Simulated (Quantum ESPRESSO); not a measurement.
# Angle-resolved view of the (001) face of LiPb (slab Li2Pb3), part 4 of 6

Wanted: the bands by layer, the work function or ionisation potential, and valence spectra of the (001) face of LiPb (slab Li2Pb3).

Quantum ESPRESSO 7.5; DFT, PBEsol, plane waves, ultrasoft GBRV pseudopotentials, scalar-relativistic (the session's first sound run).

So far, work function, upper face (eV): step 4 (planar potential and vacuum level) 4.02.

**6. Bands by layer**

The bands are solved at chosen points on the fixed potential, and their plane-wave coefficients give each state's share by layer.

The input, bands.in:

```
&control
  calculation = 'bands'
  prefix = 'pes'
  outdir = './tmp'
  pseudo_dir = './pp'
  verbosity = 'high'
/
&system
  ibrav = 0
  nat = 5
  ntyp = 2
  ecutwfc = 40.0
  ecutrho = 200.0
  occupations = 'smearing'
  nbnd = 33
  smearing = 'fd'
  degauss = 0.00367
/
&electrons
  conv_thr = 3e-08
  mixing_beta = 0.3
  electron_maxstep = 120
  mixing_mode = 'local-TF'
  diago_full_acc = .true.
/
ATOMIC_SPECIES
Pb 207.2000 pb_pbesol_v1.uspp.F.UPF
Li 6.9400 li_pbesol_v1.4.uspp.F.UPF
CELL_PARAMETERS angstrom
 3.541842850 0.000000000 0.000000000
 0.000000000 3.541842850 0.000000000
 0.000000000 0.000000000 21.083687330
ATOMIC_POSITIONS crystal
Pb 1.000000000 1.000000000 0.658668790
Li 0.500000000 0.500000000 0.575603860
Pb 1.000000000 1.000000000 0.500000000
Li 0.500000000 0.500000000 0.424396140
Pb 1.000000000 1.000000000 0.341331210
K_POINTS crystal
48
 0.50000000 0.50000000 0.00000000 1
 0.47500000 0.47500000 0.00000000 1
 0.45000000 0.45000000 0.00000000 1
 0.42500000 0.42500000 0.00000000 1
 0.40000000 0.40000000 0.00000000 1
 0.37500000 0.37500000 0.00000000 1
 ! [... 40 more points ...]
 0.50000000 0.42857143 0.00000000 1
 0.50000000 0.46428571 0.00000000 1
```

Started as:

```console
$ OMP_NUM_THREADS=1 mpirun -n 4 pw.x -nk 4 -in bands.in > bands.out
```

What it wrote:

```text
[banner, memory and clock lines left out]
Program PWSCF v.7.5 starts

          URL

     Atomic positions and unit cell read from directory:
     ./tmp/pes.save/

     Message from routine setup:
     using ibrav=0 with symmetry is DISCOURAGED, use correct ibrav instead

     G-vector sticks info

     bravais-lattice index     =            0
     lattice parameter (alat)  =       6.6931  a.u.
     unit-cell volume          =    1784.8501 (a.u.)^3
     number of atoms/cell      =            5
     number of atomic types    =            2
     number of electrons       =        48.00
     number of Kohn-Sham states=           33
     kinetic-energy cutoff     =      40.0000  Ry
     charge density cutoff     =     200.0000  Ry
     Exchange-correlation= SLA  PW   PSX  PSC
                           (   1   4  10   8   0   0   0)

     celldm(1)=   6.693113  celldm(2)=   0.000000  celldm(3)=   0.000000
     celldm(4)=   0.000000  celldm(5)=   0.000000  celldm(6)=   0.000000

     crystal axes: (cart. coord. in units of alat)
               a(1) = (   1.000000   0.000000   0.000000 )
               a(2) = (   0.000000   1.000000   0.000000 )
               a(3) = (   0.000000   0.000000   5.952745 )

     reciprocal axes: (cart. coord. in units 2 pi/alat)
               b(1) = (  1.000000  0.000000  0.000000 )
               b(2) = (  0.000000  1.000000  0.000000 )
               b(3) = (  0.000000  0.000000  0.167990 )

     PseudoPot. # 1 for Pb read from file:
     ./pp/pb_pbesol_v1.uspp.F.UPF
     Pseudo is Ultrasoft + core correction, Zval = 14.0
     Generated by new atomic code, or converted to UPF format
     Using radial grid of  899 points,  6 beta functions with:
                l(1) =   0
                l(2) =   0
                l(3) =   1
                l(4) =   1
                l(5) =   2
                l(6) =   2
     Q(r) pseudized with  6 coefficients,  rinner =    1.000   1.000   1.000
                                                       1.000   1.000

     PseudoPot. # 2 for Li read from file:
     ./pp/li_pbesol_v1.4.uspp.F.UPF
     Pseudo is Ultrasoft, Zval =  3.0
     Generated by new atomic code, or converted to UPF format
     Using radial grid of  751 points,  5 beta functions with:
                l(1) =   0
                l(2) =   0
                l(3) =   0
                l(4) =   1
                l(5) =   1
     Q(r) pseudized with 10 coefficients,  rinner =    1.150   1.150   1.150

     atomic species   valence    mass     pseudopotential
     Pb               14.00   207.20000     Pb( 1.00)
     Li                3.00     6.94000     Li( 1.00)

     16 Sym. Ops., with inversion, found

                                    s                        frac. trans.

      isym =  1     identity

 cryst.   s( 1) = (     1          0          0      )
                  (     0          1          0      )
                  (     0          0          1      )

 cart.    s( 1) = (  1.0000000  0.0000000  0.0000000 )
                  (  0.0000000  1.0000000  0.0000000 )
                  (  0.0000000  0.0000000  1.0000000 )

      isym =  2     180 deg rotation - cart. axis [0,0,1]

 cryst.   s( 2) = (    -1          0          0      )
                  (     0         -1          0      )
                  (     0          0          1      )

 cart.    s( 2) = ( -1.0000000  0.0000000  0.0000000 )
                  (  0.0000000 -1.0000000  0.0000000 )
                  (  0.0000000  0.0000000  1.0000000 )

      isym =  3     180 deg rotation - cart. axis [0,1,0]

 cryst.   s( 3) = (    -1          0          0      )
                  (     0          1          0      )
                  (     0          0         -1      )

 cart.    s( 3) = ( -1.0000000  0.0000000  0.0000000 )
                  (  0.0000000  1.0000000  0.0000000 )
                  (  0.0000000  0.0000000 -1.0000000 )

      isym =  4     180 deg rotation - cart. axis [1,0,0]

 cryst.   s( 4) = (     1          0          0      )
                  (     0         -1          0      )
                  (     0          0         -1      )

 cart.    s( 4) = (  1.0000000  0.0000000  0.0000000 )
                  (  0.0000000 -1.0000000  0.0000000 )
                  (  0.0000000  0.0000000 -1.0000000 )

      isym =  5     180 deg rotation - cart. axis [1,1,0]

 cryst.   s( 5) = (     0          1          0      )
[...]
cart.    s( 5) = (  0.0000000  1.0000000  0.0000000 )
[...]
isym =  6     180 deg rotation - cart. axis [1,-1,0]

 cryst.   s( 6) = (     0         -1          0      )
[...]
cart.    s( 6) = (  0.0000000 -1.0000000  0.0000000 )
[...]
isym =  7      90 deg rotation - cart. axis [0,0,-1]

 cryst.   s( 7) = (     0         -1          0      )
[...]
cart.    s( 7) = (  0.0000000  1.0000000  0.0000000 )
[...]
isym =  8      90 deg rotation - cart. axis [0,0,1]

 cryst.   s( 8) = (     0          1          0      )
[...]
cart.    s( 8) = (  0.0000000 -1.0000000  0.0000000 )
[...]
isym =  9     inversion

 cryst.   s( 9) = (    -1          0          0      )
[...]
cart.    s( 9) = ( -1.0000000  0.0000000  0.0000000 )
[...]
isym = 10     inv. 180 deg rotation - cart. axis [0,0,1]

 cryst.   s(10) = (     1          0          0      )
[...]
cart.    s(10) = (  1.0000000  0.0000000  0.0000000 )
[...]
isym = 11     inv. 180 deg rotation - cart. axis [0,1,0]

 cryst.   s(11) = (     1          0          0      )
[...]
cart.    s(11) = (  1.0000000  0.0000000  0.0000000 )
[...]
isym = 12     inv. 180 deg rotation - cart. axis [1,0,0]

 cryst.   s(12) = (    -1          0          0      )
[...]
cart.    s(12) = ( -1.0000000  0.0000000  0.0000000 )
[...]
isym = 13     inv. 180 deg rotation - cart. axis [1,1,0]

 cryst.   s(13) = (     0         -1          0      )
[...]
cart.    s(13) = (  0.0000000 -1.0000000  0.0000000 )
[...]
isym = 14     inv. 180 deg rotation - cart. axis [1,-1,0]

 cryst.   s(14) = (     0          1          0      )
[...]
cart.    s(14) = (  0.0000000  1.0000000  0.0000000 )
[...]
isym = 15     inv.  90 deg rotation - cart. axis [0,0,-1]

 cryst.   s(15) = (     0          1          0      )
                  (    -1          0          0      )
                  (     0          0         -1      )

[...]
k(    4) = (   0.4250000   0.4250000   0.0000000), wk =   0.0416667
        k(    5) = (   0.4000000   0.4000000   0.0000000), wk =   0.0416667
        k(    6) = (   0.3750000   0.3750000   0.0000000), wk =   0.0416667
        k(    7) = (   0.3500000   0.3500000   0.0000000), wk =   0.0416667
        k(    8) = (   0.3250000   0.3250000   0.0000000), wk =   0.0416667
        k(    9) = (   0.3000000   0.3000000   0.0000000), wk =   0.0416667
        k(   10) = (   0.2750000   0.2750000   0.0000000), wk =   0.0416667
        k(   11) = (   0.2500000   0.2500000   0.0000000), wk =   0.0416667
        k(   12) = (   0.2250000   0.2250000   0.0000000), wk =   0.0416667
        k(   13) = (   0.2000000   0.2000000   0.0000000), wk =   0.0416667
        k(   14) = (   0.1750000   0.1750000   0.0000000), wk =   0.0416667
        k(   15) = (   0.1500000   0.1500000   0.0000000), wk =   0.0416667
        k(   16) = (   0.1250000   0.1250000   0.0000000), wk =   0.0416667
[...]
cryst. coord.
[...]
k(   41) = (   0.5000000   0.2142857   0.0000000), wk =   0.0416667
        k(   42) = (   0.5000000   0.2500000   0.0000000), wk =   0.0416667
        k(   43) = (   0.5000000   0.2857143   0.0000000), wk =   0.0416667
        k(   44) = (   0.5000000   0.3214286   0.0000000), wk =   0.0416667
        k(   45) = (   0.5000000   0.3571429   0.0000000), wk =   0.0416667
        k(   46) = (   0.5000000   0.3928571   0.0000000), wk =   0.0416667
        k(   47) = (   0.5000000   0.4285714   0.0000000), wk =   0.0416667
        k(   48) = (   0.5000000   0.4642857   0.0000000), wk =   0.0416667

     Dense  grid:    85143 G-vectors     FFT dimensions: (  32,  32, 180)

     Smooth grid:    61025 G-vectors     FFT dimensions: (  27,  27, 162)

     Dynamical RAM for                 wfc:       3.84 MB

     Dynamical RAM for     wfc (w. buffer):       3.84 MB

     Dynamical RAM for           str. fact:       2.60 MB

     Dynamical RAM for           local pot:       0.00 MB

     Dynamical RAM for          nlocal pot:       8.38 MB

     Dynamical RAM for                qrad:       2.27 MB

     Dynamical RAM for          rho,v,vnew:       8.12 MB

     Dynamical RAM for           G-vectors:       5.34 MB

     Dynamical RAM for          h,s,v(r/c):       0.20 MB

     Dynamical RAM for          <psi|beta>:       0.04 MB

     Dynamical RAM for                 psi:       7.68 MB

     Dynamical RAM for                hpsi:       7.68 MB

     Dynamical RAM for                spsi:       7.68 MB

     Dynamical RAM for      wfcinit/wfcrot:       7.70 MB

     Dynamical RAM for           addusdens:      62.36 MB

     Check: negative core charge=   -0.000007

     The potential is recalculated from file :
     ./tmp/pes.save/charge-density

     negative rho (up, down):  5.124E-02 0.000E+00
     Starting wfcs are   37 randomized atomic wfcs

     Band Structure Calculation
     Davidson diagonalization with overlap

     Computing kpt #:     1  of    12 on this pool

     Computing kpt #:     2  of    12 on this pool

     Computing kpt #:     3  of    12 on this pool

     Computing kpt #:     4  of    12 on this pool

     Computing kpt #:     5  of    12 on this pool
     c_bands:  1 eigenvalues not converged

     Computing kpt #:     6  of    12 on this pool

     Computing kpt #:     7  of    12 on this pool
     c_bands:  1 eigenvalues not converged

     Computing kpt #:     8  of    12 on this pool
     c_bands:  1 eigenvalues not converged

     Computing kpt #:     9  of    12 on this pool

     Computing kpt #:    10  of    12 on this pool

     Computing kpt #:    11  of    12 on this pool
     c_bands:  1 eigenvalues not converged

     Computing kpt #:    12  of    12 on this pool

     ethr =  6.25E-11,  avg # of iterations =112.4

     End of band structure calculation

          k = 0.5000 0.5000 0.0000 (  7692 PWs)   bands (ev):

   -43.9674 -43.9652 -14.9709 -14.9709 -14.9589 -14.9545 -14.9398 -14.9376
   -14.9351 -14.9351 -14.8511 -14.8379 -14.8379 -14.6711 -14.6707 -14.6511
   -14.6401  -5.5203  -4.7706  -3.9653  -0.8036  -0.8036   0.4490   0.4490
     1.3855   1.3855   1.9825   4.1736   4.4263   5.1201   5.1778   5.8560
     5.8560

          k = 0.4750 0.4750 0.0000 (  7694 PWs)   bands (ev):

   -43.9674 -43.9652 -14.9704 -14.9704 -14.9595 -14.9533 -14.9387 -14.9365
   -14.9346 -14.9346 -14.8518 -14.8375 -14.8375 -14.6734 -14.6731 -14.6519
   -14.6425  -5.5559  -4.8021  -3.9966  -0.7852  -0.7695   0.4674   0.4701
     1.3891   1.4049   1.9429   4.2195   4.3886   5.1555   5.2409   5.8690
     5.9139

          k = 0.4500 0.4500 0.0000 (  7664 PWs)   bands (ev):

   -43.9674 -43.9653 -14.9688 -14.9688 -14.9614 -14.9497 -14.9353 -14.9338
   -14.9333 -14.9327 -14.8539 -14.8363 -14.8363 -14.6804 -14.6800 -14.6544
   -14.6498  -5.6587  -4.8935  -4.0879  -0.7302  -0.6712   0.5225   0.5315
     1.4033   1.4630   1.8300   4.2507   4.3834   5.2676   5.4279   5.9082
     6.0727

          k = 0.4250 0.4250 0.0000 (  7662 PWs)   bands (ev):

   -43.9675 -43.9653 -14.9663 -14.9662 -14.9644 -14.9438 -14.9315 -14.9312
   -14.9299 -14.9274 -14.8573 -14.8344 -14.8342 -14.6918 -14.6913 -14.6616
   -14.6585  -5.8175  -5.0369  -4.2318  -0.6389  -0.5192   0.6139   0.6278
     1.4351   1.5594   1.6597   4.0787   4.6031   5.4641   5.7319   5.9735
     6.2995

          k = 0.4000 0.4000 0.0000 (  7658 PWs)   bands (ev):

[...]
6.5431

          k = 0.3750 0.3750 0.0000 (  7624 PWs)   bands (ev):

[...]
6.6352

          k = 0.3500 0.3500 0.0000 (  7634 PWs)   bands (ev):

[...]
7.1744

          k = 0.3250 0.3250 0.0000 (  7622 PWs)   bands (ev):

[...]
7.5308

          k = 0.3000 0.3000 0.0000 (  7600 PWs)   bands (ev):

[...]
7.3182

          k = 0.2750 0.2750 0.0000 (  7612 PWs)   bands (ev):

[...]
7.4485

          k = 0.2500 0.2500 0.0000 (  7622 PWs)   bands (ev):

[...]
7.7800

          k = 0.2250 0.2250 0.0000 (  7613 PWs)   bands (ev):

[...]
7.6504

          k = 0.2000 0.2000 0.0000 (  7617 PWs)   bands (ev):

[...]
7.7397

          k = 0.1750 0.1750 0.0000 (  7633 PWs)   bands (ev):

[...]
8.0622

          k = 0.1500 0.1500 0.0000 (  7629 PWs)   bands (ev):

[...]
8.4049

          k = 0.1250 0.1250 0.0000 (  7637 PWs)   bands (ev):

[...]
8.7418

[...]
k = 0.5000 0.2143 0.0000 (  7602 PWs)   bands (ev):

[...]
7.5247

          k = 0.5000 0.2500 0.0000 (  7598 PWs)   bands (ev):

[...]
7.1467

          k = 0.5000 0.2857 0.0000 (  7626 PWs)   bands (ev):

[...]
6.9396

          k = 0.5000 0.3214 0.0000 (  7638 PWs)   bands (ev):

[...]
6.5176

          k = 0.5000 0.3571 0.0000 (  7642 PWs)   bands (ev):

[...]
6.5805

          k = 0.5000 0.3929 0.0000 (  7658 PWs)   bands (ev):

[...]
6.3963

          k = 0.5000 0.4286 0.0000 (  7662 PWs)   bands (ev):

   -43.9674 -43.9653 -14.9713 -14.9663 -14.9614 -14.9496 -14.9356 -14.9353
   -14.9329 -14.9312 -14.8540 -14.8384 -14.8342 -14.6808 -14.6800 -14.6570
   -14.6470  -5.6578  -4.8927  -4.0864  -0.8799  -0.5188   0.3473   0.7066
     1.2115   1.6603   1.8343   4.2776   4.3568   5.2453   5.4272   5.8881
     6.1165

          k = 0.5000 0.4643 0.0000 (  7692 PWs)   bands (ev):

   -43.9674 -43.9652 -14.9710 -14.9697 -14.9595 -14.9532 -14.9386 -14.9365
   -14.9352 -14.9341 -14.8518 -14.8380 -14.8370 -14.6735 -14.6731 -14.6520
   -14.6424  -5.5564  -4.8025  -3.9970  -0.8232  -0.7305   0.4227   0.5155
     1.3392   1.4556   1.9425   4.2212   4.3871   5.1545   5.2417   5.8617
     5.9240

     XML data file, pseudopotentials, collected wavefunctions

                                        0.00s GPU  (    1347 calls)
```

It took 94 s on 4 MPI ranks of Intel Xeon Platinum 8488C (Sapphire Rapids), shared host; 6.3 min of CPU time.

A(k,E), total over k along the path and E. Zero: Fermi level.

Ten even steps from '_' (0.0 eV⁻¹) to '@' (4.3 eV⁻¹), each cell a mean:
```
++++::________++++**..**%%****::..--__________::..::__--**++
____..--____..--%%####--__----##::______________----++..____
______..--__--++++--**======++..________________::++..______
________..##**##::==________..--::______----====--..::______
..____..====@@::**..________....--..--==..__________::--__..
--++**##++@@--@@::____________::::==..____________::..++##--
@@%%##**##..==::----..______..--++--______________..----++%%
..::##%%==++--______::==--==::....--..____________==**++==..
@@##::..++**____________________..::==______..--==----++++%%
____..++==..==..__________________--++%%++==::::==--====..__
++####::______----______________--++==============--____==++
==..____________..====------====..__::__--==--::____------==
______________________________________--______..--==..______
________________________________________--====::____________
____________________________________________________________
____________________________________________________________
____________________________________________________________
==::____________________________________________________::==
__..--______________________________________________::==..__
====..--..______________________________________..==::..====
::..--::--::____________________________::::--==::..----..::
::--::..--::--______________________::==::..____----..----::
```
Columns: k along the path (Å⁻¹) from 0 to 3.03; rows upwards: E (eV) from -7.7 to 2.55.

A(k,E), top over k along the path and E. Zero: Fermi level.

Ten even steps from '0' (0.00 eV⁻¹) to '9' (1.95 eV⁻¹), each cell a mean:
```
132000044613435112000001120341
001300128642012620000000235100
000130246243333100000000261000
000016571200000310003344312000
100134923000000130341000002201
345549362000000124100000011553
766681213310001353000000002347
128832100024442004100000034441
972034000000000001400013323469
001321310000000001564322334300
233100022000000023244444430022
200000000333333310104442001112
000000000000000000010000110000
000000000000000000001111000000
000000000000000000000000000000
000000000000000000000000000000
000000000000000000000000000000
210000000000000000000000000012
012000000000000000000000001310
541210000000000000000000131145
103321000000000000001222213301
121131200000000000231000341121
```
Columns: k along the path (Å⁻¹) from 0 to 3.03; rows upwards: E (eV) from -7.7 to 2.55.

A(k,E), middle over k along the path and E. Zero: Fermi level.

Ten even steps from '0' (0.00 eV⁻¹) to '9' (2.05 eV⁻¹), each cell a mean:
```
740000023107973111000002010057
000000012274031310000000111000
000000120462224000000000110000
000002202500001010000000201000
000021117100001110000000000100
123421182000000201000000020231
544200530000000121000000012125
000127400000000010000000024200
000165000000000021100001212300
002640200000000004142211200210
587200011000000013302221000056
510000000222222200300000003444
000000000000000000051001452000
000000000000000000014653100000
000000000000000000000000000000
000000000000000000000000000000
000000000000000000000000000000
310000000000000000000000000013
012000000000000000000000001310
000210000000000000000000131000
200021000000000000001222200002
232001200000000000231000000332
```
Columns: k along the path (Å⁻¹) from 0 to 3.03; rows upwards: E (eV) from -7.7 to 2.55.

Peaks of A(k,E) at the labelled points: for each region the eleven nearest the zero at most, each over 6 % of that point's highest, and the highest may be left out; weight and spread sum the levels within three half widths or 0.3 eV, so near peaks share levels. Peaks of the spectral function, the first 40 of 50 rows:

```csv
point,weight on,E (eV),A (1/eV),weight near the peak,rms spread of levels (eV)
M,total,-7.28,6.231,1,0
M,total,-6.54,6.42,1,0
M,total,-5.74,6.297,1,0
M,total,-2.58,12.43,2,0
M,total,-1.32,12.8,2,0
M,total,-0.38,12.79,2,0
M,total,0.22,6.402,1,0
M,total,2.4,6.566,2,0.126
M,top,-7.28,1.541,0.246,0
M,top,-6.54,3.169,0.496,0
M,top,-5.74,1.98,0.314,0
M,top,-2.58,2.907,0.467,0
M,top,-1.32,6.262,0.98,0
M,top,-0.38,4.579,0.715,0
M,top,0.22,2.444,0.382,0
M,top,2.4,0.572,0.539,0.085
M,middle,-7.28,3.149,0.508,0
M,middle,-5.74,2.337,0.372,0
M,middle,-2.58,6.612,1.066,0
M,middle,-0.38,3.633,0.57,0
M,middle,0.22,1.513,0.236,0
M,middle,2.4,5.422,0.922,0.064
Γ,total,-2.98,6.278,1,0
Γ,total,-0.88,6.242,1,0
Γ,total,1.46,6.385,1,0
Γ,total,2.42,12.72,2,0
Γ,top,-2.98,2.301,0.366,0
Γ,top,-0.88,2.94,0.471,0
Γ,top,1.46,2.252,0.353,0
Γ,top,2.42,2.91,0.456,0
Γ,middle,-2.98,1.675,0.267,0
Γ,middle,1.46,1.804,0.282,0
Γ,middle,2.42,6.892,1.087,0
X,total,-7.24,6.365,1,0
X,total,-3.74,6.391,1,0
X,total,-2.76,6.474,1,0
X,total,-2.36,6.294,1,0
X,total,-1.74,6.42,1,0
X,total,0.8,6.336,1,0
X,top,-7.24,2.095,0.329,0
```

States with weight above 0.08 nearest the zero at M of the zone, within the window kept, -8.0 to 2.5 eV (levels that the program groups as degenerate share a row):

```csv
E (eV),"weight, total","weight, top","weight, middle"
-7.29,1.00,0.25,0.51
-6.54,1.00,0.50,0.01
-5.73,1.00,0.31,0.37
-2.57,2.00,0.47,1.07
-1.32,2.00,0.98,0.04
-0.38,2.00,0.71,0.57
0.21,1.00,0.38,0.24
2.40,1.00,0.07,0.86
```

States with weight above 0.08 nearest the zero at Γ of the zone, within the window kept, -8.0 to 2.5 eV (levels that the program groups as degenerate share a row):

```csv
E (eV),"weight, total","weight, top","weight, middle"
-2.97,1.00,0.37,0.27
-0.87,1.00,0.47,0.06
1.46,1.00,0.35,0.28
2.42,2.00,0.46,1.09
```

States with weight above 0.08 nearest the zero at X of the zone, within the window kept, -8.0 to 2.5 eV (levels that the program groups as degenerate share a row):

```csv
E (eV),"weight, total","weight, top","weight, middle"
-7.24,1.00,0.33,0.34
-3.74,1.00,0.18,0.64
-2.76,1.00,0.50,0.01
-2.35,1.00,0.38,0.23
-1.74,1.00,0.38,0.24
0.80,1.00,0.46,0.08
```

[end of part 4 of 6]

[Logs are printed without paths, hosts, clocks, repeated set-up lines and the standing remarks that a program may print on its own settings, such as how far it seeks lower states.]

[Hosts, paths, dates, database ids (printed as entryN), source tags and the programs' standing remarks are cut or masked in the printed files.]

[Maps of the electrostatic potential energy from the unnamed code leave out the sawtooth potential of an applied field or a dipole correction, so their vacuum need not be flat; work functions include it.]
